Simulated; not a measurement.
# Nb (Im-3m) as a conductor: channels at the Fermi level, part 3 of 3

Is Nb (Im-3m) a good ballistic conductor?

unnamed code; plane-wave DFT, r2SCAN, PAW files; ballistic transport by layer matching (Landauer), zero bias.

So far, lead conductance per cell (G₀): step 3 (current along the normal of (100)) 2.66.

## Step 7: Sums over the Fermi surface

This step: plane-wave DFT, r2SCAN, PAW files; ballistic transport by layer matching (Landauer), zero bias; Drude sums at 300 K from the states by energy.

This step gave:

| Item | Value |
| --- | --- |
| neutral level | -0.01528 eV from the run's Fermi level |
| DOS at the Fermi level | 1.437 states/eV a cell |
| DOS at the Fermi level per atom | 1.437 states/eV an atom |
| plasma energies | 9.047, 9.047, 9.047 eV |
| r.m.s. Fermi speed | 633774 m/s |
| resistivity × relaxation time, principal values | 5.98e-22, 5.98e-22, 5.98e-22 Ω m s |
| resistivity × relaxation time | 5.98e-22 Ω m s |

Conductivity over relaxation time, 300 K, Cartesian axes of the cell (S/(m s)):

```
1672620000000000131072                      0                      0
                     0 1672620000000000131072                      0
                     0                      0 1672620000000000131072
```

Density of states, thermal kernel of 300 K against energy, zero at the neutral level; read off at these points:

energy (eV), density of states, thermal kernel of 300 K (states/eV a cell) and a bar from the least value:
```
    -1.50       2.02 ########################
    -1.40       2.42 ##############################
    -1.35       2.28 ############################
    -1.20       1.61 ##################
    -1.05       1.30 #############
    -0.95       1.20 ############
    -0.80       1.18 ###########
    -0.65       1.22 ############
    -0.50       1.35 ##############
    -0.35       1.87 ######################
    -0.25       2.14 ##########################
    -0.20       2.04 ########################
    -0.05       1.57 #################
     0.00       1.44 ###############
     0.05       1.33 ##############
     0.20       1.13 ###########
     0.35       0.97 ########
     0.50       0.57 ##
     0.65       0.49 #
     0.80       0.45 
     0.95       0.44 
     1.05       0.43 
     1.20       0.43 
     1.35       0.44 
     1.50       0.47 #
```

Table of squared plasma energy, xx = yy = zz by chemical potential, zero at the neutral level:

chemical potential (eV), squared plasma energy, xx = yy = zz (eV²) and a bar from the least value:
```
    -1.50       36.9 
    -1.40       41.9 ###
    -1.30       44.8 #####
    -1.20       46.1 ######
    -1.10       46.6 ######
    -1.00       47.2 #######
    -0.90       48.1 #######
    -0.80       49.8 ########
    -0.65       52.2 ##########
    -0.55       53.2 ###########
    -0.45       59.5 ###############
    -0.35       70.4 ######################
    -0.25       79.3 ###########################
    -0.15       83.4 ##############################
    -0.05       82.9 ##############################
     0.00       81.8 #############################
     0.05       80.4 ############################
     0.15       76.7 ##########################
     0.25       71.9 #######################
     0.35       66.3 ###################
     0.45       61.0 ################
     0.55       57.6 #############
     0.65       55.0 ############
     0.80       51.9 ##########
     0.90       50.4 #########
     1.00       49.2 ########
     1.10       48.3 #######
     1.20       47.8 #######
     1.30       47.5 #######
     1.40       47.6 #######
     1.50       48.0 #######
```

The last column is rho x lambda for a spherical Fermi surface alone. Sharvin, by row:

```tsv
run	G per area (S/m²)	0.75 / (G per area) (Ω m²)
hkl100	1.86e15	4.04e-16
hkl110	1.80e15	4.16e-16
hkl111	1.80e15	4.16e-16
hkl211	1.80e15	4.17e-16
```

## Step 8: Current along the normal of (211), with changed settings

A repeat with a changed input, to see how far the result depends on it.

This step: plane-wave DFT, r2SCAN, PAW files; ballistic transport by layer matching (Landauer), zero bias; changed: hamiltonian.hubbard = {"sites": [{"species": "Nb", "l": "d", "u_eff": 6.0}], "double_counting": "amf"}.

Contents of input.yaml:

```yaml
crystal:
  lattice:
    - [2.8820459413, 0.0, 0.0]
    - [0.0, 4.7063613142, 0.0]
    - [-0.9606819804, 0.0, 2.7172189717]
  atoms:
    - { symbol: Nb, position: [0.0, 0.0, 0.0] }
    - { symbol: Nb, position: [0.5, 0.5, 0.5] }
hamiltonian:
  xc: r2scan
  hubbard: { sites: [{ species: Nb, l: d, u_eff: 6.0 }], double_counting: amf }
scf:
  occupations: { method: fermi_dirac, width: 0.1 }
kpoints:
  mp_grid: { grid: [14, 9, 14] }
output:
  transmission:
    leads: [[0, 0]]
    kmesh: [30, 18]
    e_range: [-0.27, 0.27]
    de: 0.036
```

Run with:

```console
> dft run input.yaml --threads 2 --pin off --max-ram 4096MiB --backend cpu --events-out ev --progress --plain --runs-dir out
```

Numbers of over 12 decimals in the logs are rounded to 6 here.

Log:

```text
Nb: projections on atomic orbitals take those of the free atom [Ar 3d10] 4s2 4p6 4d4 5s1, of charge +0.00 (hamiltonian.pseudopotentials.projection_atoms); the dataset's partial waves leave at most 4.9e-6 of an orbital's norm unspanned inside its sphere
Engine: dft, x86_64-unknown-linux-gnu
Pseudopotentials: kind: paw
Pseudopotential: Nb, paw, valence charge 13, recommended cutoff 500 eV (meta_gga), Nb.paw
Functional definition: r2SCAN
  parameter k0 = 0.174
  parameter k1 = 0.065
  parameter a1 = 4.9479
  exchange = r2scan_x(k0 = k0, k1 = k1, a1 = a1)
  correlation = r2scan_c
Crystal: 2 atoms, lattice volume = 36.856 Å³
Basis set: ecut = 500 eV, 935 PW (Γ), exchange–correlation on 96×144×96 points (64 copies of the dense FFT grid, shifted against one another)
Bands: 17, of which v1, the nominal top of the filled ones, is band 13 counted from 1 (12 counted from 0)
Symmetry: 16 space group operations
Space group: Im-3m (ITA 229), of the structure as read, at distance tolerance 3.3e-5 Å
k-points: 285 of 1764
Non-local potential: Nb, projectors of the file, l = 0: 3, l = 1: 2, l = 2: 2, l = 3: 1
PAW form: soft (Blöchl's): semilocal exchange-correlation on the pseudo side does not see the compensation charge
PAW frozen core: Nb, regenerated for the run's functional (the file was generated under x = pbe(κ = 0.804, μ = 0.219515), c = pbe(β = 0.066725))
PAW one-centre angular grid: Nb, 590 points (default); XC on 160 Gauss nodes
Initial density: superposition of atomic densities (chi_scale 0.1, normalization cell)
Initial wavefunctions: pseudopotential atomic-orbital guess
Functional: x = r2scan, c = r2scan; τ floored in thin density (d = 2e-4 eV/Å³)
SCF iter   1: F=—  HF=-9128.007430 eV  |F-HF|=—  |Δ(HF+E_count)|=         —  Δρ=7.74e-2  dr2=2.63e0  dr2_τ=5.54e-2  ethr=3.10e-3  ⟨swp⟩=5.0  Hψ=20525  notcnv=0
preconditioner: auto → none  [metal: Δε(μ)=0.002 eV  Ē_g=4.659 eV  σ=0.100 eV  W_gap=0.01  n_scr=6 (ndim 8)  ℏωp=19.3 eV  f_vac=0.000  D(μ)=2.58/eV (n_scr^D=30)  sad-step TF]
SCF iter   2: F=—  HF=-9127.442724 eV  |F-HF|=—  |Δ(HF+E_count)|=   5.65e-1  Δρ=4.53e-2  dr2=8.30e-1  dr2_τ=3.91e-2  ethr=3.10e-3  ⟨swp⟩=2.2  Hψ=10658  notcnv=0
SCF iter   3: F=—  HF=-9127.412819 eV  |F-HF|=—  |Δ(HF+E_count)|=   2.99e-2  Δρ=7.53e-3  dr2=7.11e-3  dr2_τ=1.51e-3  ethr=3.10e-3  ⟨swp⟩=2.1  Hψ=9081  notcnv=0
SCF iter   4: F=—  HF=-9127.479943 eV  |F-HF|=—  |Δ(HF+E_count)|=   6.71e-2  Δρ=4.72e-3  dr2=3.83e-3  dr2_τ=2.45e-4  ethr=2.73e-5  ⟨swp⟩=2.7  Hψ=10900  notcnv=0
SCF iter   5: F=—  HF=-9127.543905 eV  |F-HF|=—  |Δ(HF+E_count)|=   6.40e-2  Δρ=1.20e-3  dr2=2.80e-4  dr2_τ=8.68e-5  ethr=1.47e-5  ⟨swp⟩=2.8  Hψ=10932  notcnv=0
[...]
point 1 (+, 4.0e-4 eV away): F - F(close) = -1.774e-5 eV
  point 2 (+, 1.6e-3 eV away): F - F(close) = -4.473e-5 eV
  point 3 (+, 6.4e-3 eV away): F - F(close) = -1.140e-4 eV
  point 4 (+, 2.6e-2 eV away): F - F(close) = -2.251e-4 eV
  point 5 (+, 1.0e-1 eV away): F - F(close) = +3.704e-4 eV
  point 6 (-, 1.6e-3 eV away): F - F(close) = -4.341e-6 eV
  point 7 (-, 6.4e-3 eV away): F - F(close) = -7.913e-5 eV
  point 8 (-, 2.6e-2 eV away): F - F(close) = -4.934e-4 eV
  point 9 (-, 1.0e-1 eV away): F - F(close) = -2.272e-3 eV
  point 10 (-, 4.1e-1 eV away): F - F(close) = -4.569e-3 eV
  point 11 (-, 1.6e0 eV away): F - F(close) = +3.319e-2 eV
[...]
SCF 3 converged in 11 iterations: F = -9127.556187 eV  dr2 = 4.84e-9
The result is that of the SCF that stage 2 started: 0.011 eV lower in free energy than the state whose close was followed first; 26 iterations were spent on what was left
WARN: output.transmission: not made: transmission: the Hubbard projectors on the atom 0 (counted from 0) do not fall off within 12 Å along the current: a higher cutoff may end them, or hamiltonian.hubbard.projectors: atomic, which wants another U. The run goes on to what it still can, and will not end as completed
SCF converged after 11 iterations
Free energy (F): -9127.556187 eV
Harris-Foulkes:  -9127.556187 eV  (|F-HF|=4.27e-9)
Internal energy: -9127.469018 eV  (E = F + TS)
E sigma→0 (E₀):  -9127.512602 eV
Entropy (-TS):   -0.087168 eV (-43.584 meV/atom)
Fermi energy:    17.225678 eV
--- Per-component energies (eV) ---
  E_band       = -166.351578
  E_kinetic    = 789.526925
  E_local      = -1415.427369  (includes V_loc(G=0)·N_el)
  E_nonlocal   = 240.301357
  E_hartree    = 441.148210
  E_xc         = -339.292865
  E_vxc        = -473.342020  (∫ρ·V_xc dr)
  E_hubbard    = -1.175560  (on-site DFT+U / exact-exchange correction)
  E_vhub       = -2.351149  (the Hubbard potential's part of the band-sum identity)
  E_paw        = -6180.960956  (= ΣΔE_a)
  E_vpaw       = -217.140946  (= ΣTr[D̂ρ^β])
  E_aug_tail   = 0.000008  (compensation charges beyond the density's cutoff)
  E_vtau       = 29.786706  (kinetic-family band-sum trace: ∫τ·v_τ [+ j·A + Jᵃ·Aᵃ] dr)
  E_ewald      = -2661.203907
  E_core_change = -0.384861  (= ΣΔE_core)
  E_smearing   = -0.087168  (= −TS)
  E_closure    = 0.000000  (closes the sum)
  Σ components = -9127.556187   (vs F -9127.556187, Δ=0.00e0)
DFT+U double counting: amf (around mean field; hamiltonian.hubbard.double_counting)
--- Band table (eV; the first three rows and the last of 285) ---
  k-point 0: bands = [... 9 lower, 13.7353, 15.7542, 16.7200, 16.9308, 17.8715, 19.4513, 20.8145, 21.8752]
  k-point 1: bands = [... 9 lower, 13.8767, 15.7942, 16.6717, 16.9429, 17.9255, 18.9519, 20.7453, 21.7058]
  k-point 2: bands = [... 9 lower, 14.2434, 15.9160, 16.5265, 16.8460, 18.0496, 18.2450, 20.6426, 21.3116]
  k-point 284: bands = [... 9 lower, 14.7201, 16.0574, 16.6733, 16.8395, 17.7475, 19.4761, 19.5379, 23.4790]
Occupation matrices written to <dir>
Error: transmission: the Hubbard projectors on the atom 0 (counted from 0) do not fall off within 12 Å along the current: a higher cutoff may end them, or hamiltonian.hubbard.projectors: atomic, which wants another U
```

It took 32 s on 2 threads of AMD EPYC 9R45, shared host; peak memory 0.73 GiB.

The run ended with an error after its SCF cycle had converged; no result of it is taken.

The program's message: “Error: transmission: the Hubbard projectors on the atom 0 (counted from 0) do not fall off within 12 Å along the current: a higher cutoff may end them, or hamiltonian.hubbard.projectors: atomic, which …”

## Step 9: What came out

```json
{
 "Sharvin conductance along the normal of (100)": "1.9e15 S/m²",
 "Sharvin conductance along the normal of (110)": "1.8e15 S/m²",
 "Sharvin conductance along the normal of (111)": "1.8e15 S/m²",
 "Sharvin conductance along the normal of (211)": "1.8e15 S/m²",
 "DOS at the Fermi level per atom": "1.44 states/eV an atom",
 "r.m.s. Fermi speed": "6.3e5 m/s",
 "resistivity × relaxation time": "6.0e-22 Ω m s"
}
```

In words: Nb (Im-3m) conducts ballistically at 1.8 to 1.9×10¹⁵ S/m², above copper's free-electron value, G0 k_F²/4π = 1.14×10¹⁵ S/m² for k_F = 1.36 Å⁻¹. The mean over these directions is 1.8×10¹⁵ S/m²; for a spherical Fermi surface 3/(4 G/A) would give ρλ = 4.1×10⁻¹⁶ Ω m², and narrow wires want a small ρλ. The best direction conducts 3.3 % more than the worst; with an error estimate of up to 4.1 % on each value, that isn't resolved. This Fermi surface has several sheets, so the spherical formula is a guide alone. With the measured resistivity, 15.2 µΩ cm at 273 K (CRC Handbook of Chemistry and Physics, 84th ed., 2003, Electrical Resistivity of Pure Metals), ρτ gives a relaxation time of 3.9 fs and a mean free path near 2.5 nm. A ballistic conductance counts channels; it says nothing of how often electrons scatter. 1 further run is left out: refused by the program, or repeats without effect or without named leads.

[Logs are printed without paths, hosts, clocks, repeated set-up lines and the standing remarks that a program may print on its own settings, such as how far it seeks lower states.]

[Hosts, paths, dates, database ids (printed as entryN), source tags and the programs' standing remarks are cut or masked in the printed files.]
